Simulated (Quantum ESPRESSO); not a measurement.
# Magnetic starts on NiS

Aim: find out whether NiS keeps magnetic moments.

Program: Quantum ESPRESSO 7.5. Level of theory: PBE with U = 4.5 eV on Ni d, ortho-atomic projectors; plane waves, U on orthogonalised atomic orbitals unless named otherwise, collinear spin, no spin–orbit coupling. Results are calculated unless marked as measured.

The database entry behind the starting cell differs from later determinations by our own check (about 0.4 % short), so it need not match the best structure at ambient conditions.

### Step 1. The starting structure

It takes space group P6_3/mmc (No. 194, hexagonal). Conventional cell: a = 3.425 Å, b = 3.425 Å, c = 5.340 Å, α = 90.00°, β = 90.00°, γ = 120.00°. Ni has 6 S at 2.39 Å and 2 Ni at 2.67 Å nearest. Nearest to S lie 6 Ni at 2.39 Å. Farther neighbours and most contacts between anions are not listed.

### Step 2. Which atoms carry moments

One run in the crystal's own cell, under PBE with U = 4.5 eV on Ni d, ortho-atomic projectors, Quantum ESPRESSO with GBRV potentials, shows which elements keep a moment. Transition or f elements with 0.3 μB or more enter the spin model; moments induced on other atoms do not.

File pw.in:

```
&control
  calculation = 'scf'
  prefix = 'pw'
  outdir = './tmp/'
  pseudo_dir = './pseudo/'
  verbosity = 'low'
/
&system
  ibrav = 0
  nat = 4
  ntyp = 2
  ecutwfc = 45
  ecutrho = 360
  nbnd = 38
  occupations = 'smearing'
  smearing = 'fd'
  degauss = 0.00367493
  nspin = 2
  starting_magnetization(1) = 0.1111
/
&electrons
  conv_thr = 1.0e-08
  electron_maxstep = 120
  mixing_beta = 0.3
  mixing_mode = 'plain'
/
ATOMIC_SPECIES
  Ni 58.6934 Ni.upf
  S 32.0600 S.upf
CELL_PARAMETERS angstrom
  3.42500000 0.00000000 0.00000000
  -1.71250000 2.96613701 0.00000000
  0.00000000 0.00000000 5.34000000
ATOMIC_POSITIONS crystal
  Ni 0.00000000 0.00000000 0.00000000
  Ni 0.00000000 0.00000000 0.50000000
  S 0.33333333 0.66666667 0.25000000
  S 0.66666667 0.33333333 0.75000000
K_POINTS automatic
  8 8 5 0 0 0
HUBBARD {ortho-atomic}
U Ni-3d 4.5
```

Run with:

```console
$ OMP_NUM_THREADS=1 mpirun -n 4 pw.x -nk 4 -in pw.in > pw.out
```

The log of the run:

```text
Program PWSCF v.7.5 starts
[...]
unit-cell volume          =     366.0915 (a.u.)^3
     number of atoms/cell      =            4
[...]
number of electrons       =        48.00
     number of Kohn-Sham states=           38
     kinetic-energy cutoff     =      45.0000  Ry
     charge density cutoff     =     360.0000  Ry
     scf convergence threshold =      1.0E-08
[...]
Exchange-correlation=  SLA  PW   PBX  PBC
[...]
Hubbard projectors: ortho-atomic
     Hubbard parameters of DFT+U (Dudarev formulation) in eV:
[...]
atomic species   magnetization
[...]
24 Sym. Ops., with inversion, found (12 have fractional translation)
[...]
number of k points=    30  Fermi-Dirac smearing, width (Ry)=  0.0037
[...]
Number of occupied Hubbard levels =   16.0000
     Atomic wfc used for Hubbard projectors are orthogonalized
[...]
iteration #  1     ecut=    45.00 Ry     beta= 0.30
[...]
Number of occupied Hubbard levels =    3.4679
     total energy              =    -704.56591342 Ry
     estimated scf accuracy    <      94.04565628 Ry
     total magnetization       =     0.96 Bohr mag/cell
     absolute magnetization    =     1.34 Bohr mag/cell
     iteration #  2     ecut=    45.00 Ry     beta= 0.30
[...]
total energy              =    -732.74057048 Ry
     estimated scf accuracy    <      34.15902454 Ry
     total magnetization       =     0.15 Bohr mag/cell
     absolute magnetization    =     0.18 Bohr mag/cell
     iteration #  3     ecut=    45.00 Ry     beta= 0.30
[...]
total energy              =    -733.30038049 Ry
     estimated scf accuracy    <       7.85537124 Ry
     total magnetization       =     0.26 Bohr mag/cell
     absolute magnetization    =     0.32 Bohr mag/cell
[...]
total energy              =    -734.49717405 Ry
[...]
iteration # 34     ecut=    45.00 Ry     beta= 0.30
[...]
total energy              =    -734.49717292 Ry
     estimated scf accuracy    <       0.00000006 Ry
     total magnetization       =     0.01 Bohr mag/cell
     absolute magnetization    =     0.01 Bohr mag/cell
     iteration # 35     ecut=    45.00 Ry     beta= 0.30
[...]
Magnetic moment per site  (integrated on atomic sphere of radius R)
     atom   1 (R=0.287)  charge= 16.5048  magn=  0.0008
     atom   2 (R=0.287)  charge= 16.5048  magn=  0.0008
     atom   3 (R=0.287)  charge=  4.0234  magn=  0.0001
     atom   4 (R=0.287)  charge=  4.0234  magn=  0.0001
     End of self-consistent calculation
     =================== HUBBARD OCCUPATIONS ===================
     ------------------------ ATOM    1 ------------------------
     Tr[ns(  1)] (up, down, total) =   4.38139  4.38065  8.76205
     Atomic magnetic moment for atom   1 =   0.00074
     SPIN  1
     eigenvalues:
       0.749  0.749  0.955  0.964  0.964
     eigenvectors (columns):
      -0.000 -0.000  1.000 -0.000 -0.000
       0.394 -0.715 -0.000 -0.548 -0.184
[...]
occupation matrix ns (before diag.):
[...]
SPIN  2
     eigenvalues:
[...]
eigenvectors (columns):
[...]
occupation matrix ns (before diag.):
[...]
-0.000  0.821 -0.000  0.000 -0.101
      -0.000 -0.000  0.821 -0.101 -0.000
[... cut ...]
     9.3876   9.9849  10.1011  10.1327  10.1991  10.4042  11.3529  12.2608
    12.3528  12.6155  15.8686  19.8401  20.6134  21.1368  21.8016  22.1267
    22.2264  25.7552  25.7986  25.9895  27.1406  27.2215
          k = 0.2500 0.5774 0.1283 (  1870 PWs)   bands (ev):
   -89.5758 -89.5722 -50.0496 -50.0277 -50.0267 -50.0233 -50.0224 -50.0039
[...]
22.8122  24.2225  25.6217  26.7891  27.3346  27.5353
          k = 0.2500 0.5774 0.2566 (  1872 PWs)   bands (ev):
[...]
23.1359  23.2432  25.5393  26.0648  28.8364  29.1825
 ------ SPIN DOWN ----------
          k = 0.0000 0.0000 0.0000 (  1833 PWs)   bands (ev):
[...]
k = 0.0000-0.5774 0.0000 (  1882 PWs)   bands (ev):
[...]
k = 0.0000-0.5774 0.1283 (  1872 PWs)   bands (ev):
[...]
k = 0.0000-0.5774 0.2566 (  1868 PWs)   bands (ev):
[...]
k = 0.2500 0.5774 0.1283 (  1870 PWs)   bands (ev):
[...]
22.8125  24.2227  25.6220  26.7894  27.3349  27.5356
          k = 0.2500 0.5774 0.2566 (  1872 PWs)   bands (ev):
[...]
9.5601   9.6580   9.8570  10.0817  10.3887  10.4748  11.1668  11.4215
    13.6331  13.9446  17.6509  18.5348  18.9008  19.8850  21.1726  21.7619
    23.1362  23.2435  25.5396  26.0651  28.8367  29.1827
     the Fermi energy is    12.6114 ev
!    total energy              =    -734.49717410 Ry
     estimated scf accuracy    <          7.6E-09 Ry
     smearing contrib. (-TS)   =      -0.00123800 Ry
     internal energy E=F+TS    =    -734.49593610 Ry
     The total energy is F=E-TS. E is the sum of the following terms:
     one-electron contribution =    -520.44877677 Ry
     hartree contribution      =     286.35159899 Ry
     xc contribution           =     -88.31909136 Ry
     ewald contribution        =    -412.40287968 Ry
     Hubbard energy            =       0.32321272 Ry
     total magnetization       =     0.00 Bohr mag/cell
     absolute magnetization    =     0.00 Bohr mag/cell
     convergence has been achieved in  35 iterations
=------------------------------------------------------------------------------=
   JOB DONE.
=------------------------------------------------------------------------------=
```

Run time: 79 s. Hardware: 4 MPI ranks of Arm Neoverse V1, shared host; peak memory 0.49 GiB.

No atom keeps a moment above 0.05 μB.

The run ends non-magnetic; no element reaches 0.3 μB.

### Step 3. Parallel+ start

The parallel start is run again with a narrower occupation width, which is kinder to small moments.

pw.in, as its differences from that of step 2:

```diff
@@ -16,3 +16,3 @@
   smearing = 'fd'
-  degauss = 0.00367493
+  degauss = 0.00293995
   nspin = 2
```

The log of the run:

```text
[banner, memory and clock lines left out]
Program PWSCF v.7.5 starts
[...]
unit-cell volume          =     366.0915 (a.u.)^3
     number of atoms/cell      =            4
[...]
number of electrons       =        48.00
     number of Kohn-Sham states=           38
     kinetic-energy cutoff     =      45.0000  Ry
     charge density cutoff     =     360.0000  Ry
     scf convergence threshold =      1.0E-08
[...]
Exchange-correlation=  SLA  PW   PBX  PBC
[...]
Hubbard projectors: ortho-atomic
     Hubbard parameters of DFT+U (Dudarev formulation) in eV:
[...]
atomic species   magnetization
[...]
24 Sym. Ops., with inversion, found (12 have fractional translation)
[...]
number of k points=    30  Fermi-Dirac smearing, width (Ry)=  0.0029
[...]
Number of occupied Hubbard levels =   16.0000
     Atomic wfc used for Hubbard projectors are orthogonalized
[...]
iteration #  1     ecut=    45.00 Ry     beta= 0.30
[...]
Number of occupied Hubbard levels =    3.4686
     total energy              =    -704.56718752 Ry
     estimated scf accuracy    <      94.04193741 Ry
     total magnetization       =     0.95 Bohr mag/cell
     absolute magnetization    =     1.34 Bohr mag/cell
     iteration #  2     ecut=    45.00 Ry     beta= 0.30
[...]
total energy              =    -732.74033717 Ry
     estimated scf accuracy    <      34.15736717 Ry
     total magnetization       =     0.16 Bohr mag/cell
     absolute magnetization    =     0.18 Bohr mag/cell
     iteration #  3     ecut=    45.00 Ry     beta= 0.30
[...]
total energy              =    -733.30031027 Ry
     estimated scf accuracy    <       7.85427356 Ry
     total magnetization       =     0.26 Bohr mag/cell
     absolute magnetization    =     0.32 Bohr mag/cell
[...]
total energy              =    -734.52295939 Ry
[...]
iteration # 28     ecut=    45.00 Ry     beta= 0.30
[...]
total energy              =    -734.52295938 Ry
     estimated scf accuracy    <       0.00000002 Ry
     total magnetization       =     3.37 Bohr mag/cell
     absolute magnetization    =     3.38 Bohr mag/cell
     iteration # 29     ecut=    45.00 Ry     beta= 0.30
[...]
Magnetic moment per site  (integrated on atomic sphere of radius R)
     atom   1 (R=0.287)  charge= 16.3688  magn=  1.3486
[...]
0.384  0.721 -0.000  0.544 -0.189
[...]
occupation matrix ns (before diag.):
[...]
SPIN  2
     eigenvalues:
[...]
eigenvectors (columns):
[...]
occupation matrix ns (before diag.):
[...]
------------------------ ATOM    2 ------------------------
     Tr[ns(  2)] (up, down, total) =   4.90061  3.59014  8.49075
     Atomic magnetic moment for atom   2 =   1.31047
     SPIN  1
     eigenvalues:
[...]
eigenvectors (columns):
[...]
occupation matrix ns (before diag.):
[...]
SPIN  2
     eigenvalues:
[...]
eigenvectors (columns):
[...]
occupation matrix ns (before diag.):
[...]
-0.000  0.000  0.301  0.754  0.000
      -0.000  0.301 -0.000  0.000  0.754
     Number of occupied Hubbard levels =   16.9815
 ------ SPIN UP ------------
          k = 0.0000 0.0000 0.0000 (  1833 PWs)   bands (ev):
   -91.8052 -91.8011 -52.2106 -52.2106 -52.2059 -52.2059 -52.1923 -52.1403
    -2.7923  -0.4734   4.8511   5.9942   5.9942   6.9360   7.2965   7.2965
     7.5281   7.5281   8.2147   8.2147   9.6458  11.4361  11.4361  12.0611
[...]
23.2793  23.3817  23.3817  23.9962  23.9962  25.2630
          k = 0.0000 0.0000 0.1283 (  1839 PWs)   bands (ev):
[...]
22.1140  23.8480  24.4726  24.4726  25.2244  25.2244
          k = 0.0000 0.0000 0.2566 (  1834 PWs)   bands (ev):
[...]
[... cut ...]
[...]
22.2353  25.7189  25.8260  25.9077  26.9720  27.2639
[...]
------ SPIN DOWN ----------
[...]
k = 0.0000-0.5774 0.0000 (  1882 PWs)   bands (ev):
[...]
k = 0.0000-0.5774 0.1283 (  1872 PWs)   bands (ev):
[...]
k = 0.0000-0.5774 0.2566 (  1868 PWs)   bands (ev):
[...]
k = 0.2500 0.5774 0.1283 (  1870 PWs)   bands (ev):
[...]
23.1708  24.4186  25.9799  27.1771  27.5699  27.7018
          k = 0.2500 0.5774 0.2566 (  1872 PWs)   bands (ev):
[...]
9.1044   9.3817   9.6047   9.7355  10.0510  10.0564  12.9055  13.0393
    14.8686  15.1494  17.8372  18.7768  19.0796  20.1694  21.3827  21.9167
    23.4370  23.5966  25.8358  26.3713  29.0685  29.4904
     the Fermi energy is    12.7538 ev
!    total energy              =    -734.52295943 Ry
     estimated scf accuracy    <          6.7E-09 Ry
     smearing contrib. (-TS)   =      -0.00112587 Ry
     internal energy E=F+TS    =    -734.52183356 Ry
     The total energy is F=E-TS. E is the sum of the following terms:
     one-electron contribution =    -517.59434834 Ry
     hartree contribution      =     283.62172566 Ry
     xc contribution           =     -88.35509998 Ry
     ewald contribution        =    -412.40287968 Ry
     Hubbard energy            =       0.20876878 Ry
     total magnetization       =     3.37 Bohr mag/cell
     absolute magnetization    =     3.39 Bohr mag/cell
     convergence has been achieved in  29 iterations
```

Run time: 68 s. Hardware: 4 MPI ranks; peak memory 0.49 GiB.

Spin moment in the sphere by atom:

```
atom  spin moment in the sphere (μB)
 Ni1                            1.35
 Ni2                            1.35
  S3                            0.24
  S4                            0.24
```

The run ends ferromagnetic.

### Step 4. Compensated +− start

Some crystals lose a parallel moment but keep an opposed one, so this pattern is tried.

pw.in, as its differences from that of step 3:

```diff
@@ -10,6 +10,6 @@
   nat = 4
-  ntyp = 2
+  ntyp = 3
   ecutwfc = 45
   ecutrho = 360
-  nbnd = 38
+  nbnd = 36
   occupations = 'smearing'
@@ -19,2 +19,3 @@
   starting_magnetization(1) = 0.1111
+  starting_magnetization(2) = -0.1111
 /
@@ -27,3 +28,4 @@
 ATOMIC_SPECIES
-  Ni 58.6934 Ni.upf
+  Ni1 58.6934 Ni.upf
+  Ni2 58.6934 Ni.upf
   S 32.0600 S.upf
@@ -34,4 +36,4 @@
 ATOMIC_POSITIONS crystal
-  Ni 0.00000000 0.00000000 0.00000000
-  Ni 0.00000000 0.00000000 0.50000000
+  Ni1 0.00000000 0.00000000 0.00000000
+  Ni2 0.00000000 0.00000000 0.50000000
   S 0.33333333 0.66666667 0.25000000
@@ -41,2 +43,3 @@
 HUBBARD {ortho-atomic}
-U Ni-3d 4.5
+U Ni1-3d 4.5
+U Ni2-3d 4.5
```

The log of the run:

```text
[banner, memory and clock lines left out]
Program PWSCF v.7.5 starts
[...]
unit-cell volume          =     366.0915 (a.u.)^3
     number of atoms/cell      =            4
[...]
number of electrons       =        48.00
     number of Kohn-Sham states=           36
     kinetic-energy cutoff     =      45.0000  Ry
     charge density cutoff     =     360.0000  Ry
[...]
The total energy is F=E-TS. E is the sum of the following terms:
     one-electron contribution =    -517.84095106 Ry
     hartree contribution      =     283.82282445 Ry
     xc contribution           =     -88.35619460 Ry
     ewald contribution        =    -412.40287968 Ry
     Hubbard energy            =       0.20946289 Ry
     total magnetization       =    -0.00 Bohr mag/cell
     absolute magnetization    =     2.93 Bohr mag/cell
     convergence has been achieved in  19 iterations
[key lines of the parts left out:]
!    total energy              =    -734.56773807 Ry
the Fermi energy is    12.9350 ev
```

Run time: 55 s. Hardware: 4 MPI ranks; peak memory 0.53 GiB.

Spin moment in the sphere by atom:

```
atom  spin moment in the sphere (μB)
 Ni1                            1.27
 Ni2                           -1.27
  S3                            0.00
  S4                            0.00
```

The run ends antiferromagnetic.

### Step 5. Compensated q=(0,1/2,0) +−+− start

Some crystals lose a parallel moment but keep an opposed one, so this pattern is tried.

File pw.in:

```
&control
  calculation = 'scf'
  prefix = 'pw'
  outdir = './tmp/'
  pseudo_dir = './pseudo/'
  verbosity = 'low'
/
&system
  ibrav = 0
  nat = 8
  ntyp = 3
  ecutwfc = 45
  ecutrho = 360
  nbnd = 67
  occupations = 'smearing'
  smearing = 'fd'
  degauss = 0.00293995
  nspin = 2
  starting_magnetization(1) = 0.1111
  starting_magnetization(2) = -0.1111
/
&electrons
  conv_thr = 2.0e-08
  electron_maxstep = 120
  mixing_beta = 0.3
  mixing_mode = 'plain'
/
ATOMIC_SPECIES
  Ni1 58.6934 Ni.upf
  Ni2 58.6934 Ni.upf
  S 32.0600 S.upf
CELL_PARAMETERS angstrom
  3.42500000 0.00000000 0.00000000
  -3.42500000 5.93227402 0.00000000
  0.00000000 0.00000000 5.34000000
ATOMIC_POSITIONS crystal
  Ni1 0.00000000 0.00000000 0.00000000
  Ni2 0.00000000 0.50000000 0.00000000
  Ni1 0.00000000 0.00000000 0.50000000
  Ni2 0.00000000 0.50000000 0.50000000
  S 0.33333333 0.33333333 0.25000000
  S 0.33333333 0.83333333 0.25000000
  S 0.66666667 0.16666667 0.75000000
  S 0.66666667 0.66666667 0.75000000
K_POINTS automatic
  8 4 5 0 0 0
HUBBARD {ortho-atomic}
U Ni1-3d 4.5
U Ni2-3d 4.5
```

The log of the run:

```text
[banner, memory and clock lines left out]
Program PWSCF v.7.5 starts
[...]
unit-cell volume          =     732.1830 (a.u.)^3
     number of atoms/cell      =            8
[...]
number of electrons       =        96.00
     number of Kohn-Sham states=           67
     kinetic-energy cutoff     =      45.0000  Ry
     charge density cutoff     =     360.0000  Ry
     scf convergence threshold =      2.0E-08
[...]
estimated scf accuracy    <          5.3E-09 Ry
[...]
one-electron contribution =   -1035.55962659 Ry
     hartree contribution      =     567.56631088 Ry
     xc contribution           =    -176.71419981 Ry
     ewald contribution        =    -824.80575936 Ry
     Hubbard energy            =       0.41634827 Ry
     total magnetization       =    -0.00 Bohr mag/cell
     absolute magnetization    =     5.98 Bohr mag/cell
     convergence has been achieved in  24 iterations
[...]
[key lines of the parts left out:]
!    total energy              =   -1469.09720424 Ry
```

Run time: 5.5 min. Hardware: 4 MPI ranks; peak memory 1.1 GiB; 22 min of CPU time.

Spin moment in the sphere by atom:

```
atom  spin moment in the sphere (μB)
 Ni1                            1.30
 Ni2                           -1.30
 Ni3                            1.30
 Ni4                           -1.30
  S5                           -0.07
  S6                            0.07
  S7                            0.07
  S8                           -0.07
```

The run ends antiferromagnetic.

### Step 6. What came out

```
start “parallel ++”                  : ferromagnetic, largest moment 1.35 μB, 154.2 meV an atom
start “compensated +−”               : antiferromagnetic, largest moment 1.27 μB, 0.0 meV an atom
start “compensated q=(0,1/2,0) +−+−” : antiferromagnetic, largest moment 1.30 μB, 65.3 meV an atom
```

NiS kept no moment of 0.3 μB in the first parallel run. Of the further starts the lowest ends antiferromagnetic, with moments up to 1.27 μB. Energies are taken at zero occupation width, and those of different cells carry their own mesh errors.

[Logs and program files are shortened in this print: banners, set-up blocks, solver, clock and traceback lines can be left out without a mark of their own.]

[Logs are printed without paths, hosts, clocks, repeated set-up lines and the standing remarks that a program may print on its own settings, such as how far it seeks lower states.]

[Hosts, paths, dates, database ids (printed as entryN), source tags and the programs' standing remarks are cut or masked in the printed files.]

[Where a cell is said to come from a database of computed structures, the database is the Materials Project.]
